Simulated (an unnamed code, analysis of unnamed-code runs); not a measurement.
# Al adatom (hollow) on monolayer ZrSe2, part 2 of 3

Question: how strongly does the Al adatom (hollow) bind to monolayer ZrSe2, in which spin state, and does it put states into the gap? Model: a cell of 27 host atoms with 1 Al put in, with vacuum above and below.

unnamed code; plane-wave PAW DFT, PBE; supercells relaxed in a periodic cell with vacuum, the primitive cell and the final single points with the Coulomb interaction cut along the normal.

So far, gap on the k-mesh (eV): step 4 (band edges against the vacuum level) 0.492.

**5. Relaxing the neutral defect**

Level of this step: plane-wave PAW DFT, PBE, fully periodic cell with vacuum; relaxation of a defect in a monolayer at fixed charge, a uniform background where charged (unnamed code).

Atoms start from random displacements, so no symmetry is imposed. The relaxation runs in a plain periodic cell, 22 Å high against 38 Å with the cut-off, with 19 Å between the perfect sheet and its image; that is cheaper, but a defect with a dipole feels the field of its images there. The electron count is odd, and the moment is held at 1 μB.

Input file q0_M1.relax_smeared/input.yaml:

```yaml
crystal:
  lattice:
    - [11.3986133, 0.0, 0.0]
    - [-5.69930665, 9.87148869, 0.0]
    - [0.0, 0.0, 22.0]
  atoms:
    - { symbol: Zr, position: [0.11111111, 0.22222222, 0.5] }
    - { symbol: Se, position: [0.33333333, 0.0, 0.57190386] }
    - { symbol: Se, position: [0.22222222, 0.11111111, 0.42809614] }
    - { symbol: Zr, position: [0.11111111, 0.55555556, 0.5] }
    - { symbol: Se, position: [0.33333333, 0.33333333, 0.57190386] }
    - { symbol: Se, position: [0.22222222, 0.44444444, 0.42809614] }
    - { symbol: Zr, position: [0.11111111, 0.88888889, 0.5] }
    - { symbol: Se, position: [0.33333333, 0.66666667, 0.57190386] }
    - { symbol: Se, position: [0.22222222, 0.77777778, 0.42809614] }
    - { symbol: Zr, position: [0.44444444, 0.22222222, 0.5] }
    - { symbol: Se, position: [0.66666667, 0.0, 0.57190386] }
    - { symbol: Se, position: [0.55555556, 0.11111111, 0.42809614] }
    - { symbol: Zr, position: [0.44444444, 0.55555556, 0.5] }
    - { symbol: Se, position: [0.66666667, 0.33333333, 0.57190386] }
    - { symbol: Se, position: [0.55555556, 0.44444444, 0.42809614] }
    - { symbol: Zr, position: [0.44444444, 0.88888889, 0.5] }
    - { symbol: Se, position: [0.66666667, 0.66666667, 0.57190386] }
    - { symbol: Se, position: [0.55555556, 0.77777778, 0.42809614] }
    - { symbol: Zr, position: [0.77777778, 0.22222222, 0.5] }
    - { symbol: Se, position: [1.0, 0.0, 0.57190386] }
    - { symbol: Se, position: [0.88888889, 0.11111111, 0.42809614] }
    - { symbol: Zr, position: [0.77777778, 0.55555556, 0.5] }
    - { symbol: Se, position: [1.0, 0.33333333, 0.57190386] }
    - { symbol: Se, position: [0.88888889, 0.44444444, 0.42809614] }
    - { symbol: Zr, position: [0.77777778, 0.88888889, 0.5] }
    - { symbol: Se, position: [1.0, 0.66666667, 0.57190386] }
    - { symbol: Se, position: [0.88888889, 0.77777778, 0.42809614] }
    - { symbol: Al, position: [0.555556, 0.777778, 0.64127191] }
basis:
  ecutwfc: 420
  xc_grid: 2
hamiltonian:
  xc: pbe
kpoints:
  mp_grid: { grid: [2, 2, 1] }
magnetization:
  spin_polarized: true
  initial_magnetization: 1
  spin_locking: { lock_magnetization: hard }
scf:
  occupations: { method: fermi_dirac, width: 0.01 }
  max_iter: 80
output:
  forces: true
relax:
  f_tol: 0.03
  max_steps: 80
  random_displacement: { amplitude: 0.05, seed: 6878 }
```

The run is started by

```sh
dft run input.yaml --threads 4 --pin off --max-ram 10362MiB --backend cpu --events-out ev --progress --plain --runs-dir out
```

Numbers of over 12 decimals in the logs are rounded to 6 here.

The program printed:

```text
[...]
Crystal: 28 atoms, lattice volume = 2475.468 Å³
Basis set: ecut = 420 eV, 48283 PW (Γ), exchange–correlation on 160×160×300 points (8 copies of the dense FFT grid, shifted against one another)
Bands: 240, of which v1, the nominal top of the filled ones, is band 200 counted from 1 (199 counted from 0)
Symmetry: 1 space group operations
k-points: 4
[...]
Starting moments: Σ|m| = 1 μB on 28 of 28 sites
[...]
SCF iter   1: F=—  HF=-136657.945540 eV  |F-HF|=—  |Δ(HF+E_count)|=         —  Δρ=7.83e-3 (↑7.42e-3 ↓7.83e-3)  dr2=1.34e1  dr2_m=3.82e-3  M=1.000 μB ∫|m|=1.010 μB  β_m=0.30  ethr=3.10e-3  ⟨swp⟩=6.0  Hψ=6400  notcnv=0  defer=160
[...]
spin=Collinear: LDOS preconditioning applied to the charge; magnetization (m = ρ↑ − ρ↓) channel mixes plain (no charge-response kernel on spin).
SCF iter   2: F=—  HF=-136663.088969 eV  |F-HF|=—  |Δ(HF+E_count)|=    5.14e0  Δρ=5.08e-3 (↑4.73e-3 ↓5.08e-3)  dr2=3.13e0  dr2_m=2.87e-3  M=1.000 μB ∫|m|=1.008 μB  β_m=0.43  ethr=3.10e-3  ⟨swp⟩=2.0  Hψ=2687  notcnv=0  defer=255
[...]
SCF iter  10: F=-136670.685483 eV  HF=-136670.685483 eV  |F-HF|=1.70e-8  |Δ(HF+E_count)|=   4.12e-6  Δρ=2.61e-6 (↑2.61e-6 ↓2.04e-6)  dr2=9.11e-7  dr2_m=3.62e-8  M=1.000 μB ∫|m|=1.158 μB  ethr=1.37e-9  ⟨swp⟩=2.0  Hψ=6021  notcnv=0
SCF 1 converged in 10 iterations: F = -136670.685483 eV  dr2 = 9.11e-7
[...]
relax step   1: F+E_penalty+E_count = -136670.68548317 eV  Δ(F+E_penalty+E_count) = +0.000e0 eV  max|allowed force component| = 1.067e0 eV/Å  Δτ_max = 0.0000 Å  (10 SCF iters, dr2 threshold 2.25e-5 eV, accepted)
[...]
relax step   2: F+E_penalty+E_count = -136670.69665492 eV  Δ(F+E_penalty+E_count) = -1.117e-2 eV  max|allowed force component| = 9.427e-1 eV/Å  Δτ_max = 0.1947 Å  (8 SCF iters, dr2 threshold 7.11e-5 eV, accepted)
relax step   3: F+E_penalty+E_count = -136670.93949888 eV  Δ(F+E_penalty+E_count) = -2.428e-1 eV  max|allowed force component| = 6.518e-1 eV/Å  Δτ_max = 0.2000 Å  (7 SCF iters, dr2 threshold 5.55e-5 eV, accepted)
relax step   4: F+E_penalty+E_count = -136671.07269320 eV  Δ(F+E_penalty+E_count) = -1.332e-1 eV  max|allowed force component| = 2.429e-1 eV/Å  Δτ_max = 0.1963 Å  (6 SCF iters, dr2 threshold 1.00e-4 eV, accepted)
relax step   5: F+E_penalty+E_count = -136671.08682271 eV  Δ(F+E_penalty+E_count) = -1.413e-2 eV  max|allowed force component| = 5.746e-2 eV/Å  Δτ_max = 0.1291 Å  (6 SCF iters, dr2 threshold 8.19e-6 eV, accepted)
[...]
relax step   6: F+E_penalty+E_count = -136671.08898784 eV  Δ(F+E_penalty+E_count) = -2.165e-3 eV  max|allowed force component| = 1.185e-2 eV/Å  Δτ_max = 0.0203 Å  (9 SCF iters, accepted)
SCF converged after 9 iterations
Stability checked in part: among states of this total moment the steps that led to this state did not find it unstable. No probe was made; neither looks for a lower state of another moment (fixed_total_moment; see scf.lower_state_search)
Magnetization: 1.0000 μB (200.0000 up, 199.0000 down)
Absolute magnetization: 1.1580 μB (∫|ρ↑−ρ↓|, with the PAW one-centre terms)
[...]
Per-site moments (μB) at R_I (Å): [(0.040068, 1.115467), (-0.00112826, 1.115039), (0.00073212, 1.115467), [... 25 left out ...]
Free energy (F): -136671.088988 eV
[...]
Internal energy: -136671.085606 eV  (E = F + TS)
E sigma→0 (E₀):  -136671.087297 eV
Entropy (-TS):   -0.003382 eV (-0.121 meV/atom)
Fermi energy:    -0.865097 (↑ -0.845837, ↓ -1.178380) eV
[...]
--- Forces (eV/Å), atoms counted from 1 ---
  atom   1  Zr    -0.00052893     0.00038604     0.00220952
  atom   2  Se     0.00604367    -0.00383458    -0.00483475
  atom   3  Se     0.00354655    -0.00257199     0.00006601
  atom   4  Zr    -0.00386422    -0.00437364     0.00859794
  atom   5  Se     0.00473098     0.00646806    -0.00081184
  atom   6  Se     0.00646953    -0.00006894    -0.00415320
  atom   7  Zr     0.00413801     0.00129528     0.00451422
  atom   8  Se    -0.00014227     0.00078904    -0.00546673
  atom   9  Se    -0.00545181    -0.00261906    -0.00755867
  atom  10  Zr     0.00066209    -0.00467882     0.00029129
  atom  11  Se     0.00281257     0.00194024     0.00339668
  atom  12  Se    -0.00335071    -0.00215888     0.00067885
  atom  13  Zr     0.00295153    -0.00705110     0.00092984
  atom  14  Se     0.00255358    -0.00133362    -0.00661694
  atom  15  Se     0.00234879     0.00206501    -0.00050343
  atom  16  Zr    -0.00294328     0.00102178     0.00564960
  atom  17  Se     0.00083786    -0.00060661     0.00567396
  atom  18  Se    -0.00505371     0.00222609     0.00468496
  atom  19  Zr    -0.00352529     0.00338305    -0.00067932
  atom  20  Se     0.00070055     0.00343582    -0.00371353
  atom  21  Se     0.00075907    -0.00180630     0.00229395
  atom  22  Zr     0.00433833     0.00114270    -0.00180977
  atom  23  Se     0.00193832     0.00497971     0.00064256
  atom  24  Se    -0.00368932    -0.00489975     0.00221341
  atom  25  Zr    -0.00207172     0.01185144    -0.00747048
  atom  26  Se    -0.00750861    -0.00629419    -0.00318283
  atom  27  Se    -0.00386310     0.00054555     0.00127091
  atom  28  Al    -0.00284108     0.00076786     0.00367770
  max |Σ_I F_I| component: 1.01e-5 eV/Å
--- Relaxed structure (6 steps of the walk, 6 accepted, 0 SCFs on fresh bases) ---
  F+E_penalty+E_count = -136671.08898784 eV   max|allowed force component| = 1.185e-2 eV/Å
  atoms:
    - { symbol: Zr, position: [0.111081, 0.222587, 0.500163] }
    - { symbol: Se, position: [0.333661, 0.000241, 0.572216] }
    - { symbol: Se, position: [0.222414, 0.111758, 0.428251] }
    - { symbol: Zr, position: [0.108853, 0.554925, 0.499954] }
    - { symbol: Se, position: [0.333424, 0.334235, 0.572229] }
    - { symbol: Se, position: [0.221379, 0.445032, 0.427951] }
    - { symbol: Zr, position: [0.111190, 0.889390, 0.500122] }
    - { symbol: Se, position: [0.334824, 0.667864, 0.574447] }
    - { symbol: Se, position: [0.221709, 0.777417, 0.427957] }
    - { symbol: Zr, position: [0.444711, 0.222916, 0.500300] }
    - { symbol: Se, position: [0.666184, -0.000809, 0.574304] }
    - { symbol: Se, position: [0.556756, 0.112567, 0.427922] }
    - { symbol: Zr, position: [0.443143, 0.553499, 0.498576] }
    - { symbol: Se, position: [0.667344, 0.334125, 0.572638] }
    - { symbol: Se, position: [0.556651, 0.445058, 0.427959] }
    - { symbol: Zr, position: [0.443416, 0.890852, 0.498542] }
    - { symbol: Se, position: [0.666123, 0.667675, 0.574320] }
    - { symbol: Se, position: [0.555781, 0.778184, 0.428929] }
    - { symbol: Zr, position: [0.779093, 0.224992, 0.500005] }
    - { symbol: Se, position: [0.999436, 3.219812043666862e-5, 0.572251] }
    - { symbol: Se, position: [0.888798, 0.112334, 0.427861] }
    - { symbol: Zr, position: [0.778978, 0.554681, 0.500073] }
    - { symbol: Se, position: [0.999790, 0.334071, 0.572486] }
    - { symbol: Se, position: [0.889293, 0.445112, 0.427827] }
    - { symbol: Zr, position: [0.780596, 0.890442, 0.498602] }
    - { symbol: Se, position: [1.000159, 0.666780, 0.572514] }
    - { symbol: Se, position: [0.888955, 0.777200, 0.427847] }
    - { symbol: Al, position: [0.555904, 0.778290, 0.644564] }
```

Run time: 11 min. Hardware: 4 threads of Arm Neoverse V1, shared host; peak memory 7.8 GiB.

In the next tables energies count from the displaced start, and moves from the positions in the input.

Relaxation path:

| step | energy less that of the first step (eV) | largest force component (eV/Å) |
| --- | --- | --- |
| 1 | 0.0000 | 1.0668 |
| 2 | -0.0112 | 0.9427 |
| 3 | -0.2540 | 0.6518 |
| 4 | -0.3872 | 0.2429 |
| 5 | -0.4013 | 0.0575 |
| 6 | -0.4035 | 0.0119 |

The atoms that moved most (Å, from the sites as typed, ahead of the random displacement, the mean shift of all atoms taken out):

| atom | dx | dy | dz | length |
| --- | --- | --- | --- | --- |
| Al28 | 0.002 | 0.000 | 0.065 | 0.065 |
| Se8 | 0.011 | 0.007 | 0.048 | 0.050 |
| Zr16 | -0.022 | 0.015 | -0.040 | 0.047 |
| Se17 | -0.011 | 0.005 | 0.046 | 0.047 |
| Se11 | 0.000 | -0.013 | 0.045 | 0.047 |
| Zr25 | 0.024 | 0.011 | -0.038 | 0.047 |
| Zr13 | -0.002 | -0.025 | -0.039 | 0.046 |
| Zr4 | -0.021 | -0.011 | -0.008 | 0.025 |

Final coordinates:

```xyz
28
Lattice="11.3986 0.0000 0.0000 -5.6993 9.8715 0.0000 0.0000 0.0000 22.0000" Properties=species:S:1:pos:R:3
Zr   -0.0024    2.1973   11.0036
Se    3.8019    0.0024   12.5888
Se    1.8983    1.1032    9.4215
Zr   -1.9219    5.4779   10.9990
Se    1.8957    3.2994   12.5890
Se   -0.0130    4.3931    9.4149
Zr   -3.8015    8.7796   11.0027
Se    0.0102    6.5928   12.6378
Se   -1.9036    7.6743    9.4151
Zr    3.7986    2.2005   11.0066
Se    7.5982   -0.0080   12.6347
Se    5.7047    1.1112    9.4143
Zr    1.8967    5.4639   10.9687
Se    5.7025    3.2983   12.5980
Se    3.8085    4.3934    9.4151
Zr   -0.0229    8.7940   10.9679
Se    3.7876    6.5909   12.6350
Se    1.9000    7.6818    9.4364
Zr    7.5983    2.2210   11.0001
Se   11.3920    0.0003   12.5895
Se    9.4908    1.1089    9.4129
Zr    5.7180    5.4755   11.0016
Se    9.4922    3.2978   12.5947
Se    7.5999    4.3939    9.4122
Zr    3.8228    8.7900   10.9692
Se    7.6002    6.5821   12.5953
Se    5.7034    7.6721    9.4126
Al    1.9008    7.6829   14.1804
```

With the common shift of the atoms taken out, the largest displacement is 0.06 Å, and the sheet with its defect is 1.60 Å thicker than the perfect one.

The adatom ends 1.54 Å above the sheet's highest atom, with Se17 at 2.67 Å, Se8 at 2.67 Å, Se11 at 2.67 Å and Zr25 at 3.90 Å nearest.

(Continued in part 3 of 3.)

[Logs are printed without paths, hosts, clocks, repeated set-up lines and the standing remarks that a program may print on its own settings, such as how far it seeks lower states.]

[Hosts, paths, dates, database ids (printed as entryN), source tags and the programs' standing remarks are cut or masked in the printed files.]

[Maps of the electrostatic potential energy from the unnamed code leave out the sawtooth potential of an applied field or a dipole correction, so their vacuum need not be flat.]
